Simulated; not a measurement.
# Bands, cutoff and cost in G0W0 for InAgTe2 (I-42d)

How do accuracy and time trade against each other in G0W0 on InAgTe2 (I-42d)?

Calculated with an electronic-structure code; G0W0 on PBE, plane waves, PAW; PAW set soft_1.

This is a report of a sequence of runs, with most program output left out.

In doubt: one-shot GW on d or f shells is unsure (steps 2, 3, 4, 5, 6, 7), so the values of those runs are not to be relied on.

## 1. The structure

The structure is tetragonal, space group I-42d (No. 122). Conventional cell: a = 6.467 Å, b = 6.467 Å, c = 12.633 Å, α = 90.00°, β = 90.00°, γ = 90.00°. Nearest to In lie 4 Te at 2.74 Å. Nearest to Ag lie 4 Te at 2.82 Å. Nearest to Te lie 2 In at 2.74 Å and 2 Ag at 2.82 Å. Farther neighbours and most contacts between anions are not listed.

Coordinates:

```cif
data_structure
_symmetry_space_group_name_H-M 'I-42d'
_symmetry_Int_Tables_number 122
_cell_length_a 6.4672
_cell_length_b 6.4672
_cell_length_c 12.6331
_cell_angle_alpha 90.000
_cell_angle_beta 90.000
_cell_angle_gamma 90.000
_cell_volume 528.38
loop_
_atom_site_label
_atom_site_type_symbol
_atom_site_symmetry_multiplicity
_atom_site_Wyckoff_symbol
_atom_site_fract_x
_atom_site_fract_y
_atom_site_fract_z
_atom_site_occupancy
In1 In 4 b 0.50000 0.50000 0.00000 1
Ag1 Ag 4 a 0.00000 0.00000 0.00000 1
Te1 Te 8 d 0.26180 0.25000 0.12500 1
```

The cell and positions come from the Crystallography Open Database and are kept as given unless a step says otherwise. Spin-orbit coupling is left out unless a step names it.

## 2. 163 empty bands, screening to 42 eV

G0W0 replaces the xc potential by the self-energy, built once from these orbitals. Only a window of levels is corrected, while the sums run over the empty bands that the input names. This step takes PAW set soft_1 files.

The input, input.yaml:

```yaml
crystal:
  lattice:
    - [-3.2336, 3.2336, 6.31655]
    - [3.2336, -3.2336, 6.31655]
    - [3.2336, 3.2336, -6.31655]
  atoms:
    - { symbol: In, position: [0.5, 0.5, 0.0] }
    - { symbol: In, position: [0.25, 0.75, 0.5] }
    - { symbol: Ag, position: [0.0, 0.0, 0.0] }
    - { symbol: Ag, position: [0.75, 0.25, 0.5] }
    - { symbol: Te, position: [0.375, 0.3868, 0.5118] }
    - { symbol: Te, position: [0.6132, 0.125, 0.9882] }
    - { symbol: Te, position: [0.875, 0.8632, 0.4882] }
    - { symbol: Te, position: [0.1368, 0.625, 0.0118] }
kpoints:
  mp_grid: { grid: [4, 4, 4] }
hamiltonian:
  xc: pbe
  pseudopotentials: { kind: paw, paw: { folder: soft_1 } }
scf:
  occupations: { method: fixed }
gw:
  n_empty_bands: 163
  ecut_chi: 42
  qp_bands: [v2, c2]
  qp_kpoints: band_edges
  screening: { model: contour_deformation }
```

Run with:

```sh
$ dft run input.yaml --threads 3 --pin off --max-ram 92160MiB --backend cuda --events-out ev --progress --plain --runs-dir out --devices 1 --max-vram 13GiB
```

The job ended after 43 s (1 × NVIDIA H100 80GB HBM3 (shared by 6 runs) with 3 threads of AMD EPYC 7R13 (Zen 3), shared host; peak memory 1.5 GiB).

Numbers from this step:

* bands summed: 227
* RPA ε∞ on this mesh (eigenvalues): 20.00, 20.00, 29.19
* plane waves in the screening matrix: 179
* q-points in the mesh: 64
* G0W0 gap on the mesh: 0.9603 eV
* k of the valence top: 0, 0, 0
* k of the conduction bottom: 0, 0, 0
* starting gap on the mesh: 0.4179 eV
* Z at the valence top: 0.7279
* Z at the conduction bottom: 0.7491
* least direct G0W0 gap on the computed points: 0.9603 eV

The gap on the mesh goes from 0.42 eV to 0.96 eV, a correction of +0.54 eV. The program marks an edge row as in doubt. Between the two edge states, bare exchange in place of the xc potential would open the gap by 5.61 eV, and correlation takes back 5.07 eV.

## 3. 461 empty bands, screening to 84 eV

Another rung: the empty bands reach about as high as the screening cutoff, so the two stay in balance.

input.yaml, as its differences from that of step 2:

```diff
@@ -22,4 +22,4 @@
 gw:
-  n_empty_bands: 163
-  ecut_chi: 42
+  n_empty_bands: 461
+  ecut_chi: 84
   qp_bands: [v2, c2]
```

It took 72 s on 1 × NVIDIA H100 80GB HBM3 (shared by 6 runs) with 3 threads; peak memory 2.4 GiB; 1.7 min of CPU time.

Numbers from this step:

```yaml
bands_summed: 525
rpa_eps_infinity_on_this_mesh_eigenvalues: 19.96, 19.96, 29.13
plane_waves_in_the_screening_matrix: 445
q_points_in_the_mesh: 64
g0w0_gap_on_the_mesh: 0.9488 eV
k_of_the_valence_top: 0, 0, 0
k_of_the_conduction_bottom: 0, 0, 0
starting_gap_on_the_mesh: 0.4179 eV
z_at_the_valence_top: 0.7234
z_at_the_conduction_bottom: 0.7476
least_direct_g0w0_gap_on_the_computed_points: 0.9488 eV
```

Against the run with 4×4×4 mesh, 163 empty bands, screening to 42 eV, PAW set soft_1 files, the gap moves by −0.012 eV.

## 4. 993 empty bands, screening to 140 eV

input.yaml, as its differences from that of step 3:

```diff
@@ -22,4 +22,4 @@
 gw:
-  n_empty_bands: 461
-  ecut_chi: 84
+  n_empty_bands: 993
+  ecut_chi: 140.0
   qp_bands: [v2, c2]
```

The job ended after 3.1 min (1 × NVIDIA H100 80GB HBM3 (shared by 6 runs) with 3 threads; peak memory 4.9 GiB; 4.8 min of CPU time).

Numbers from this step:

```
bands summed                                 : 1057
RPA ε∞ on this mesh (eigenvalues)            : 19.94, 19.94, 29.12
plane waves in the screening matrix          : 1009
G0W0 gap on the mesh                         : 0.9129 eV
k of the valence top                         : 0, 0, 0
k of the conduction bottom                   : 0, 0, 0
starting gap on the mesh                     : 0.4179 eV
least direct G0W0 gap on the computed points : 0.9129 eV
```

Against the run with 4×4×4 mesh, 461 empty bands, screening to 84 eV, PAW set soft_1 files, the gap moves by −0.04 eV.

## 5. Changing the k mesh: 2×2×2 mesh, 461 empty bands, screening to 84 eV, PAW set soft_1 files

A second mesh at equal bands and cutoff isolates the sampling error. Bands and cutoff differ from the step before, so it is read against an earlier run that matches them.

input.yaml, as its differences from that of step 4:

```diff
@@ -15,3 +15,3 @@
 kpoints:
-  mp_grid: { grid: [4, 4, 4] }
+  mp_grid: { grid: [2, 2, 2] }
 hamiltonian:
@@ -22,4 +22,4 @@
 gw:
-  n_empty_bands: 993
-  ecut_chi: 140.0
+  n_empty_bands: 461
+  ecut_chi: 84
   qp_bands: [v2, c2]
```

Run time: 13 s. Hardware: 1 × NVIDIA H100 80GB HBM3 (shared by 6 runs) with 3 threads; peak memory 1.5 GiB; 17 s of CPU time.

This step gave:

| Item | Value |
| --- | --- |
| bands summed | 525 |
| RPA ε∞ on this mesh (eigenvalues) | 96.74, 96.74, 174.4 |
| plane waves in the screening matrix | 445 |
| G0W0 gap on the mesh | 0.8536 eV |
| k of the valence top | 0, 0, 0 |
| k of the conduction bottom | 0, 0, 0 |
| starting gap on the mesh | 0.4070 eV |
| least direct G0W0 gap on the computed points | 0.8536 eV |

Against the run with 4×4×4 mesh, 461 empty bands, screening to 84 eV, PAW set soft_1 files, the gap moves by −0.10 eV.

## 6. Changing the frequency model: 4×4×4 mesh, 461 empty bands, screening to 84 eV, plasmon pole, PAW set soft_1 files

A plasmon pole stands in for the full frequency dependence of the screening; this run shows what that costs in accuracy.

input.yaml, as its differences from that of step 5:

```diff
@@ -15,3 +15,3 @@
 kpoints:
-  mp_grid: { grid: [2, 2, 2] }
+  mp_grid: { grid: [4, 4, 4] }
 hamiltonian:
@@ -26,2 +26,2 @@
   qp_kpoints: band_edges
-  screening: { model: contour_deformation }
+  screening: { model: godby_needs }
```

Run time: 74 s. Hardware: 1 × NVIDIA H100 80GB HBM3 (shared by 6 runs) with 3 threads; peak memory 3.3 GiB; 2.5 min of CPU time.

Numbers from this step:

* bands summed: 525
* plasmon-pole fit frequency: 25.85 eV
* RPA ε∞ on this mesh (eigenvalues): 19.96, 19.96, 29.13
* plane waves in the screening matrix: 445
* G0W0 gap on the mesh: 1.019 eV
* k of the valence top: 0, 0, 0
* k of the conduction bottom: 0, 0, 0
* starting gap on the mesh: 0.4179 eV
* least direct G0W0 gap on the computed points: 1.019 eV

Against the run with 4×4×4 mesh, 461 empty bands, screening to 84 eV, PAW set soft_1 files, the gap moves by +0.07 eV.

## 7. Changing the files: 4×4×4 mesh, 461 empty bands, screening to 84 eV, hard PAW files

Other atomic data (hard PAW) test the pseudisation: the cutoff goes from 420 to 710 eV and the valence electrons from 128 to 144, which opens shells that were frozen.

This step: G0W0 on PBE, plane waves, PAW.

input.yaml, as its differences from that of step 6:

```diff
@@ -18,3 +18,3 @@
   xc: pbe
-  pseudopotentials: { kind: paw, paw: { folder: soft_1 } }
+  pseudopotentials: { kind: paw, source: dft }
 scf:
@@ -26,2 +26,2 @@
   qp_kpoints: band_edges
-  screening: { model: godby_needs }
+  screening: { model: contour_deformation }
```

Wall time 2.2 min (1 × NVIDIA H100 80GB HBM3 (shared by 6 runs) with 3 threads); peak memory 3.4 GiB; 3.3 min of CPU time.

Numbers from this step:

```
bands summed                                 : 533
RPA ε∞ on this mesh (eigenvalues)            : 19.85, 19.85, 28.89
plane waves in the screening matrix          : 445
G0W0 gap on the mesh                         : 0.9500 eV
k of the valence top                         : 0, 0, 0
k of the conduction bottom                   : 0, 0, 0
starting gap on the mesh                     : 0.4197 eV
least direct G0W0 gap on the computed points : 0.9500 eV
```

Against the run with 4×4×4 mesh, 461 empty bands, screening to 84 eV, PAW set soft_1 files, the gap moves by +0.001 eV.

## 8. Convergence and cost

Times are wall times on 1 × NVIDIA H100 80GB HBM3 (shared by 6 runs) with 3 threads of AMD EPYC 7R13 (Zen 3), shared host, good to a factor of about two.

```
 mesh           files            frequency  bands summed  cutoff (eV)  start (eV)  G0W0 (eV)     time  host memory (GiB)
4×4×4  PAW set soft_1  contour deformation           227           42       0.418      0.960     43 s                1.5
4×4×4  PAW set soft_1  contour deformation           525           84       0.418      0.949     72 s                2.4
4×4×4  PAW set soft_1  contour deformation          1057          140       0.418      0.913  3.1 min                4.9
2×2×2  PAW set soft_1  contour deformation           525           84       0.407      0.854     13 s                1.5
4×4×4  PAW set soft_1         plasmon pole           525           84       0.418      1.019     74 s                3.3
4×4×4        hard PAW  contour deformation           533           84       0.420      0.950  2.2 min                3.4
```

The parts of the quasiparticle energy at the two band edges (eV; QP = start + Σx + Σc − Vxc):

```
       run               edge  start      Σx     Σc     Vxc     Z    QP
 227 bands        valence top   7.65  -19.78   2.13  -17.67  0.73  7.67
 227 bands  conduction bottom   8.07  -10.31  -2.93  -13.81  0.75  8.63
 525 bands        valence top   7.65  -19.78   1.80  -17.67  0.72  7.33
 525 bands  conduction bottom   8.07  -10.31  -3.28  -13.81  0.75  8.28
1057 bands        valence top   7.65  -19.78   1.63  -17.67  0.72  7.17
1057 bands  conduction bottom   8.07  -10.31  -3.49  -13.81  0.75  8.08
```

## 9. Outcome

```json
{
 "227 bands, 42 eV": "0.960 eV",
 "525 bands, 84 eV": "0.949 eV",
 "1057 bands, 140 eV": "0.913 eV",
 "estimated limit in bands and cutoff": "0.88 eV",
 "mesh and start": "4×4×4, PBE"
}
```

In words: A line in one over the bands through the two highest rungs gives 0.88 eV, −0.04 eV from the top rung; the pair below gives 0.94 eV, so the estimate is still falling. The rungs stand 0.08 eV (227 bands), 0.07 eV (525 bands) and 0.04 eV (1057 bands) from it. From 227 to 1057 bands the gap moves by −0.05 eV while the time grows 4.3-fold. Σc changes by −0.51 eV at the valence top and −0.55 eV at the conduction bottom, so the levels themselves move more than the gap between them. On the 2×2×2 mesh in place of 4×4×4 the gap differs by −0.10 eV, of which −0.01 eV is already in the start. The plasmon-pole model gives +0.07 eV against contour deformation, 13 % of the correction, and saved no time in this program. Hard PAW files move the gap by +0.001 eV at equal bands and cutoff, +0.002 eV of it in the start. The 4×4×4 mesh is coarse for this cell (its supercell is 31 Å along the shortest edge). The RPA ε∞ on it, from the PBE start, is 19.94 and 29.12; such meshes misread the long-range screening, most where the gap is narrow. A d shell, filled or nearly so, lies near the gap. One-shot GW converges very slowly in bands there, not always from below, and on a semilocal start the gap tends to come out low; starts rich in exact exchange can overshoot instead. The many-body steps are scalar-relativistic: spin-orbit coupling is not in them.

[Paths, hosts, dates, memory and timing lines, banners, echoed tables and standing remarks are left out of the program output.]

[Logs are printed without paths, hosts, clocks, repeated set-up lines and the standing remarks that a program may print on its own settings, such as how far it seeks lower states.]

[Runs of the session that timed out or met a known fault of the program may be left out.]

[Cells called generated may have been cut or substituted from an entry of the Crystallography Open Database or the Materials Project.]

[Hosts, paths, dates, database ids (printed as entryN), source tags and the programs' standing remarks are cut or masked in the printed files.]
